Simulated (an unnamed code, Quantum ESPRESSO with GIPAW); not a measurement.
# From a shielding tensor to span, skew and asymmetry: 19F in TiH8N2F6

A GIPAW calculation (PBEsol, plane-wave PAW, Quantum ESPRESSO with GIPAW in a patched development version; no macroscopic shape term) gives this shielding tensor, in ppm and Cartesian axes, for one F site of TiH8N2F6 (atom 2; bound to Ti; site symmetry 1):

```
    -75.15      117.40      -90.36
    117.56       60.89     -154.44
    -96.92     -165.65       -7.66
```

The cell is the C2/m form of a database entry, atoms relaxed, static and at 0 K.

Reference lines, from the same functional and files: 19F bound to cations with low empty d or f shells (Ca, Sc, Ti, La and kin; for O also their heavier kin), which semilocal functionals deshield too much: δ = (44.2 − σ) / 1.409, zero at CFCl3, fitted to 5 measured values, from CaF2, LaF3 and ScF3, with a scatter of 5.3 ppm r.m.s., on σ without the shape term. Kinds of site that fitted badly were split off after the misses were seen, so the scatter is that of the points kept.

**Task.** Find the isotropic shielding, the principal values, span and skew, and the reduced anisotropy and asymmetry, and turn them into shifts.

1. The isotropic value is a third of the trace: (-75.15 + 60.89 − 7.66) / 3 = -7.3 ppm.

2. Line positions depend to first order on the symmetric part alone, (σ + σᵀ)/2. The antisymmetric part, at most 5.6 ppm here, drops out. Less the isotropic value, the symmetric part is

```
    -67.84      117.48      -93.64
    117.48       68.20     -160.05
    -93.64     -160.05       -0.35
```

3. For this traceless matrix D, let p = tr(D²)/6 = 17604 and q = det(D)/2 = 2333777. With φ = arccos(q / p^(3/2)) / 3 = 0.76°, the eigenvalues are 2√p cos(φ + 120°·m): 265.3, -129.6 and -135.7. So σ11 = -143.0, σ22 = -136.9 and σ33 = 258.0 ppm.

4. Span Ω = σ33 − σ11 = 401.1 ppm. Skew κ = 3(σ_iso − σ22)/Ω = 0.97.

5. In the Haeberlen order, zz is the value farthest from σ_iso (258.0), yy the nearest (-136.9). The reduced anisotropy is σ_zz − σ_iso = 265.3 ppm and η = (σ_yy − σ_xx)/(σ_zz − σ_iso) = 0.02.

6. On the shift scale δ = (44.2 − σ) / 1.409: δ_iso = 36.5 ppm, δ11 = 132.8, δ22 = 128.5, δ33 = -151.7 ppm. From the shielding alone, a static powder pattern of a rigid site has its edges at δ11 and δ33 and its peak at δ22; dipolar couplings among these abundant spins would blur it. The line's scatter, 5.3 ppm, is the least error to expect on δ_iso. The slope was fitted to isotropic values, so its use on principal values is an assumption.

Wall times in the study that this comes from, which may hold more runs than are used here (PBEsol, TiH8N2F6, 17 atoms, k-mesh 4×4×4, cutoff 60 Ry), all on 4 MPI ranks of Arm Neoverse V1, shared host:

| program | run | wall time |
| --- | --- | --- |
| Quantum ESPRESSO's pw.x | SCF | 83 s |
| Quantum ESPRESSO's gipaw.x | NMR shieldings | 21 min |

Each time is that of one step. Some steps read the files of earlier runs, which need not all be listed here.

[Banner, clock, file and message-heading lines were taken out of the pw.x and gipaw.x logs.]

[Logs are printed without paths, hosts, clocks, repeated set-up lines and the standing remarks that a program may print on its own settings, such as how far it seeks lower states.]

[Hosts, paths, dates, database ids (printed as entryN), source tags and the programs' standing remarks are cut or masked in the printed files.]

[This study's Quantum ESPRESSO runs used a patched development version (8.0dev).]
